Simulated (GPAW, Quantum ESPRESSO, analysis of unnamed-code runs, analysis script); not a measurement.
## Y_Al in AlN (P6_3mc): levels and formation energies (Quantum ESPRESSO)

At which Fermi levels does Y_Al in AlN (P6_3mc) change its charge? Model: a cell of 72 host atoms with 1 Al taken out and 1 Y put in.

Calculated with Quantum ESPRESSO 7.5; Quantum ESPRESSO plane-wave DFT, PBEsol, GBRV 1.5 PBEsol potentials.

### Step 1. Set-up

The cell holds 72 atoms: 35 Al, 36 N and 1 Y. Its edges and angles: a = 9.345 Å, b = 9.345 Å, c = 9.978 Å, α = 90.0°, β = 90.0°, γ = 120.0°. It derives from AlN (space group P6_3mc). Nearest the centre at fractional (0.444, 0.556, 0.500): Y34 at 0.00 Å, N11 at 1.89 Å, N43 at 1.89 Å, N35 at 1.89 Å, N40 at 1.90 Å, Al9 at 3.08 Å, Al13 at 3.08 Å, Al41 at 3.08 Å.

As a file:

```xyz
72
Lattice="9.3450 0.0000 0.0000 -4.6725 8.0930 0.0000 0.0000 0.0000 9.9778" Properties=species:S:1:pos:R:3 pbc="T T T"
Al    1.5575    0.8992    2.4901
Al    0.0000    1.7984    4.9845
N     1.5575    0.8992    4.3946
N     0.0000    1.7984    1.9002
Al    1.5575    0.8992    7.4790
Al    0.0000    1.7984    9.9734
N     1.5575    0.8992    9.3835
N     0.0000    1.7984    6.8891
Al    0.0000    3.5969    2.4901
Al   -1.5575    4.4961    4.9845
N     0.0000    3.5969    4.3946
N    -1.5575    4.4961    1.9002
Al    0.0000    3.5969    7.4790
Al   -1.5575    4.4961    9.9734
N     0.0000    3.5969    9.3835
N    -1.5575    4.4961    6.8891
Al   -1.5575    6.2945    2.4901
Al   -3.1150    7.1938    4.9845
N    -1.5575    6.2945    4.3946
N    -3.1150    7.1938    1.9002
Al   -1.5575    6.2945    7.4790
Al   -3.1150    7.1938    9.9734
N    -1.5575    6.2945    9.3835
N    -3.1150    7.1938    6.8891
Al    4.6725    0.8992    2.4901
Al    3.1150    1.7984    4.9845
N     4.6725    0.8992    4.3946
N     3.1150    1.7984    1.9002
Al    4.6725    0.8992    7.4790
Al    3.1150    1.7984    9.9734
N     4.6725    0.8992    9.3835
N     3.1150    1.7984    6.8891
Al    3.1150    3.5969    2.4901
Y     1.5575    4.4961    4.9845
N     3.1150    3.5969    4.3946
N     1.5575    4.4961    1.9002
Al    3.1150    3.5969    7.4790
Al    1.5575    4.4961    9.9734
N     3.1150    3.5969    9.3835
N     1.5575    4.4961    6.8891
Al    1.5575    6.2945    2.4901
Al    0.0000    7.1938    4.9845
N     1.5575    6.2945    4.3946
N     0.0000    7.1938    1.9002
Al    1.5575    6.2945    7.4790
Al    0.0000    7.1938    9.9734
N     1.5575    6.2945    9.3835
N     0.0000    7.1938    6.8891
Al    7.7875    0.8992    2.4901
Al    6.2300    1.7984    4.9845
N     7.7875    0.8992    4.3946
N     6.2300    1.7984    1.9002
Al    7.7875    0.8992    7.4790
Al    6.2300    1.7984    9.9734
N     7.7875    0.8992    9.3835
N     6.2300    1.7984    6.8891
Al    6.2300    3.5969    2.4901
Al    4.6725    4.4961    4.9845
N     6.2300    3.5969    4.3946
N     4.6725    4.4961    1.9002
Al    6.2300    3.5969    7.4790
Al    4.6725    4.4961    9.9734
N     6.2300    3.5969    9.3835
N     4.6725    4.4961    6.8891
Al    4.6725    6.2945    2.4901
Al    3.1150    7.1938    4.9845
N     4.6725    6.2945    4.3946
N     3.1150    7.1938    1.9002
Al    4.6725    6.2945    7.4790
Al    3.1150    7.1938    9.9734
N     4.6725    6.2945    9.3835
N     3.1150    7.1938    6.8891
```

Known beforehand: the electronic dielectric constant, (4.51, 4.51, 4.73) along x, y and z, and the static one, (8.19, 8.19, 9.69) along x, y and z, from a response run on this crystal (DFPT, PBEsol, ph.x of Quantum ESPRESSO) at that run's own cell.

The cell's shortest repeat is 9.3 Å.

### Step 2. Quantum ESPRESSO: the charge states

Each charge needs its own total energy at its own relaxed structure. The first state starts from small random displacements of the atoms near the defect, and the others from the structure of a charge already relaxed. A uniform background keeps charged cells neutral.

Method: Quantum ESPRESSO plane-wave DFT, PBEsol, GBRV 1.5 PBEsol potentials. One state in full; the table below says how the others differ.

The input, pw.in:

```
&CONTROL
  calculation = 'relax'
  prefix = 'pwscf'
  outdir = './tmp'
  pseudo_dir = './pseudo'
  tprnfor = .true.
  disk_io = 'low'
  nstep = 70
  forc_conv_thr = 0.00097
  etot_conv_thr = 0.0001
/
&SYSTEM
  ibrav = 0
  nat = 72
  ntyp = 3
  ecutwfc = 40
  ecutrho = 324
  nbnd = 153
  occupations = 'fixed'
  nspin = 2
  starting_magnetization(1) = 0.1667
  starting_magnetization(2) = 0.1
  starting_magnetization(3) = 0.0455
  tot_magnetization = 1
  tot_charge = -1
  nosym = .true.
/
&ELECTRONS
  conv_thr = 7d-08
  electron_maxstep = 100
  mixing_beta = 0.3
/
&IONS
  ion_dynamics = 'bfgs'
/
ATOMIC_SPECIES
Al    26.9815 al_pbesol_v1.uspp.F.UPF
N     14.0070 n_pbesol_v1.2.uspp.F.UPF
Y     88.9058 y_pbesol_v1.4.uspp.F.UPF
CELL_PARAMETERS angstrom
   9.3449669907   -0.0000000009    0.0000000000
  -4.6724836458    8.0929788935    0.0000000000
   0.0000000000    0.0000000000    9.9778323650
ATOMIC_POSITIONS crystal
Al     0.2221128081    0.1109215620    0.2495281979
Al     0.1056577698    0.2188237136    0.4991014900
[... 6 atom lines left out ...]
Al     0.2154929898    0.4413044851    0.2440012896
[... 1 atom line left out ...]
N      0.1929152577    0.4303076695    0.4302231686
[... 1 atom line left out ...]
Al     0.2193259978    0.4430483145    0.7572083813
[... 20 atom lines left out ...]
Y      0.4447043451    0.5550493378    0.4958920432
N      0.5699120123    0.4298689000    0.4300801799
N      0.4448055186    0.5554590557    0.1959012401
Al     0.5568560589    0.4429888479    0.7573474952
[... 2 atom lines left out ...]
N      0.4445540002    0.5553474988    0.7149269712
Al     0.5588762805    0.7847195113    0.2440555581
[... 1 atom line left out ...]
N      0.5694564595    0.8069866030    0.4303630962
[... 1 atom line left out ...]
Al     0.5567783807    0.7806191390    0.7572432132
[... 20 atom lines left out ...]
Al     0.7809175211    0.8941155282    0.4991420085
[... 5 atom lines left out ...]
N      0.7767485409    0.8881265798    0.6906899632
K_POINTS crystal
1
0.25 0.25 0.25 1.0
```

The input, pp_potential.in:

```
&INPUTPP
  prefix = 'pwscf'
  outdir = './tmp'
  filplot = 'potential.dat'
  plot_num = 11
/
&PLOT
  nfile = 1
  filepp(1) = 'potential.dat'
  iflag = 3
  output_format = 6
  fileout = 'potential.cube'
/
```

Launch:

```
$ OMP_NUM_THREADS=1 mpirun -n 4 pw.x -in pw.in > pw.out
$ OMP_NUM_THREADS=1 mpirun -n 4 pp.x -in pp_potential.in > pp_potential.out
```

The log of the run:

```text
[shortened: banners, details of potentials and solvers, and blank lines are left out]
     Message from routine setup:
     the system is metallic, specify occupations
     one sub-group per band group will be used
     scalapack distributed-memory algorithm (size of sub-group:  2*  2 procs)
     bravais-lattice index     =            0
     lattice parameter (alat)  =      17.6594  a.u.
     unit-cell volume          =    5092.3587 (a.u.)^3
     number of atoms/cell      =           72
     number of atomic types    =            3
     number of electrons       =       297.00 (up: 149.00, down: 148.00)
     number of Kohn-Sham states=          153
     kinetic-energy cutoff     =      40.0000  Ry
     charge density cutoff     =     324.0000  Ry
     scf convergence threshold =      7.0E-08
     mixing beta               =       0.3000
     number of iterations used =            8  plain     mixing
     energy convergence thresh.=      1.0E-04
     force convergence thresh. =      9.7E-04
     Exchange-correlation= SLA  PW   PSX  PSC
                           (   1   4  10   8   0   0   0)
     nstep                     =           70
     crystal axes: (cart. coord. in units of alat)
               a(1) = (   1.000000  -0.000000   0.000000 )
               a(2) = (  -0.500000   0.866025   0.000000 )
               a(3) = (   0.000000   0.000000   1.067723 )
     PseudoPot. # 1 for Al read from file:
     al_pbesol_v1.uspp.F.UPF
     Pseudo is Ultrasoft + core correction, Zval =  3.0
[...]
PseudoPot. # 2 for N  read from file:
     n_pbesol_v1.2.uspp.F.UPF
     Pseudo is Ultrasoft + core correction, Zval =  5.0
[...]
energy             old  =   -1056.0631339891 Ry
     energy             new  =   -1056.0631509714 Ry
     CASE: energy            _new < energy            _old
     new trust radius        =       0.0034267106 bohr
[...]
ATOMIC_POSITIONS (crystal)
Al               0.2220623042        0.1106829993        0.2500032214
[...]
Self-consistent Calculation
     iteration #  1     ecut=    40.00 Ry     beta= 0.30
     total energy              =   -1056.06316499 Ry
     estimated scf accuracy    <       0.00001021 Ry
     total magnetization       =     1.00 Bohr mag/cell
[...]
iteration #  7     ecut=    40.00 Ry     beta= 0.30
[...]
k = 0.2500 0.4330 0.2341 ( 21770 PWs)   bands (ev):
   -31.4997 -12.1769 -12.0933 -12.0019  -7.6625  -7.3622  -7.2890  -7.1719
[...]
k = 0.2500 0.4330 0.2341 ( 21770 PWs)   bands (ev):
   -31.4140 -12.1127 -12.0161 -11.8371  -7.6555  -7.3565  -7.2819  -7.1626
[...]
highest occupied, lowest unoccupied level (ev):    11.5689   12.1557
!    total energy              =   -1056.06316492 Ry
     estimated scf accuracy    <          5.8E-10 Ry
[...]
total magnetization       =     1.00 Bohr mag/cell
     absolute magnetization    =     1.06 Bohr mag/cell
     convergence has been achieved in   7 iterations
     Forces acting on atoms (cartesian axes, Ry/au):
     atom    1 type  1   force =     0.00018067    0.00020337   -0.00013495
[...]
Total force =     0.002568     Total SCF correction =     0.000052
[...]
bfgs converged in  21 scf cycles and  20 bfgs steps
[...]
End of BFGS Geometry Optimization
     Final energy             =   -1056.0631649180 Ry
[...]
ATOMIC_POSITIONS (crystal)
Al               0.2220623042        0.1106829993        0.2500032214
[...]
JOB DONE.
```

The job ended after 33 min (4 MPI ranks of Arm Neoverse V2, shared host; peak memory 2.4 GiB; 2.2 h of CPU time).

The runs, on 4 MPI ranks of Arm Neoverse V2, shared host:

```csv
charge,moment held (μB),k-points,occupations,outcome,force calls,largest force component (eV/Å),time
0,no spin,"one point at (¼, ¼, ¼)",fixed,converged,11,0.018,8.1 min
−1,1,"one point at (¼, ¼, ¼)",fixed,converged,21,0.017,33 min
+1,1,"one point at (¼, ¼, ¼)",fixed,converged,14,0.021,24 min
```

### Step 3. Corrections and levels

A charged cell interacts with its periodic copies and the background. The energy of a point charge, screened by the host's static dielectric constant, removes the leading part. The potential at far atoms (Gaussian weight of 0.7 Å), less the host's and less the model's, gives a shift, which enters times the charge.

The host is the defect-free supercell at the same k-points; band edges come from the unit cell, dense mesh. Chemical potentials: Al (fcc), N (N2 molecule) and Y (hcp), in the same program.

Quantum ESPRESSO, by state, in eV:

| charge | moment (μB) | energy over the host, electrons at the valence top | point-charge term | shift at far sites | its spread | correction |
| --- | --- | --- | --- | --- | --- | --- |
| 0 | 0 | -1168.47 | 0.000 | 0.218 | 0.046 | 0.000 |
| −1 | 1 | -1163.61 | 0.261 | 0.267 | 0.078 | -0.006 |
| +1 | 1 | -1168.78 | 0.261 | 0.183 | 0.062 | 0.444 |

Potentials at atomic sites for charge −1, some of the atoms:

| atom | distance from the model charge, at the starting site (Å) | potential less the host's (eV) | point-charge model (eV) |
| --- | --- | --- | --- |
| N40 | 2.172 | 0.228 | 0.306 |
| Al58 | 3.060 | 0.575 | 0.059 |
| Al9 | 3.145 | 0.247 | 0.059 |
| Al10 | 3.175 | 0.307 | 0.044 |
| N16 | 3.644 | 0.197 | -0.009 |
| N72 | 3.703 | 0.266 | -0.014 |
| Al69 | 4.383 | 0.197 | -0.064 |
| N60 | 4.426 | 0.197 | -0.067 |
| N27 | 4.786 | 0.128 | -0.047 |
| Al57 | 5.339 | 0.265 | -0.085 |
| Al61 | 5.366 | 0.179 | -0.086 |
| N71 | 5.684 | 0.128 | -0.112 |
| Al14 | 5.881 | 0.130 | -0.104 |
| N20 | 6.220 | 0.198 | -0.110 |
| Al22 | 7.336 | 0.128 | -0.130 |

Levels between the charges obtained, the lowest state of each, in eV from the valence top:

```csv
level,corrected,uncorrected
(+1/0),-0.134,0.310
(0/−1),4.854,4.861
```

Limit set by the element alone; other compounds of these elements are not counted. Chemical potentials from the elements' reference states: Al 0.00 eV, N -2.98 eV, Y 0.00 eV. Formation energy by charge state (Al-rich; gap 4.08 eV):

```
charge  at valence top (eV)  at conduction bottom (eV)  correction included (eV)
    +1                 1.63                       5.71                      0.44
     0                 1.50                       1.50                      0.00
    −1                 6.35                       2.28                     -0.01
```

```
Fermi level (eV)  lowest formation energy (eV)
            0.00                          1.50
            0.37                          1.50
            0.74                          1.50
            1.11                          1.50
            1.48                          1.50
            1.85                          1.50
            2.22                          1.50
            2.59                          1.50
            2.96                          1.50
            3.33                          1.50
            3.71                          1.50
            4.08                          1.50
```

Limit set by the element alone; other compounds of these elements are not counted. Chemical potentials from the elements' reference states: N 0.00 eV, Al -2.98 eV, Y 0.00 eV. Formation energy by charge state (N-rich; gap 4.08 eV):

```
charge  at valence top (eV)  at conduction bottom (eV)  correction included (eV)
    +1                -1.35                       2.72                      0.44
     0                -1.49                      -1.49                      0.00
    −1                 3.37                      -0.71                     -0.01
```

```
Fermi level (eV)  lowest formation energy (eV)
            0.00                         -1.49
            0.37                         -1.49
            0.74                         -1.49
            1.11                         -1.49
            1.48                         -1.49
            1.85                         -1.49
            2.22                         -1.49
            2.59                         -1.49
            2.96                         -1.49
            3.33                         -1.49
            3.71                         -1.49
            4.08                         -1.49
```

### Step 4. What came out

| Property | Result |
| --- | --- |
| gap of the host | 4.08 eV |
| formation energy at charge 0, Fermi level at the valence top, the exchanged atoms from their elements | 1.50 eV |

**Reading.** With Quantum ESPRESSO, Y_Al has no stable level inside the gap between charges −1 and +1 (the lowest state changes at (+1/0) -0.13 and (0/−1) 4.85 eV), in a gap of 4.08 eV. The largest correction, 0.444 eV at charge +1, is 0.261 eV from the point charge and 0.183 eV from the shift. Of the steps between neighbouring charges, (+1/0) (-0.13 eV) and (0/−1) (4.85 eV) lie outside the gap. Where such a step puts a carrier into a host band, it costs more at these k-points than at the band edge (no band-filling term is applied), and its value means little; where the carrier stays bound, the too small gap or a large relaxation puts the step outside. At this k-point the host supercell misses the unit cell's energy on a dense mesh by 0.016 eV an atom, so the levels may move on a mesh. At charge +1 the lowest empty level stands within 0.1 eV of the host's valence top or under it, so that hole isn't clearly bound. Under N-rich conditions the lowest formation energy of the charges run is negative for Fermi levels from 0.00 to 4.08 eV. The foreign element is taken from its own standard phase; compounds that it forms with the host's elements would lower its chemical potential, for oxides and fluorides by several eV, and raise these energies as much. Where the chemical potentials rest on the N2 molecule, as in the limit rich in that element, it is taken at 0 K, with no correction of the binding and no zero-point energy. Keep in mind: one k-point off the zone centre stands for the whole zone; PBEsol makes the gap too small and tends to spread out bound carriers.

[Logs are printed without paths, hosts, clocks, repeated set-up lines and the standing remarks that a program may print on its own settings, such as how far it seeks lower states.]

[Hosts, paths, dates, database ids (printed as entryN), source tags and the programs' standing remarks are cut or masked in the printed files.]

[Where a table of states has a column of steps, it counts the stored structures, which are thinned; the runs took as many ionic steps or more.]

[For some hosts the program warned that the k-mesh of the response run may be too coarse for force constants and the static dielectric constant; such warnings are not shown here.]
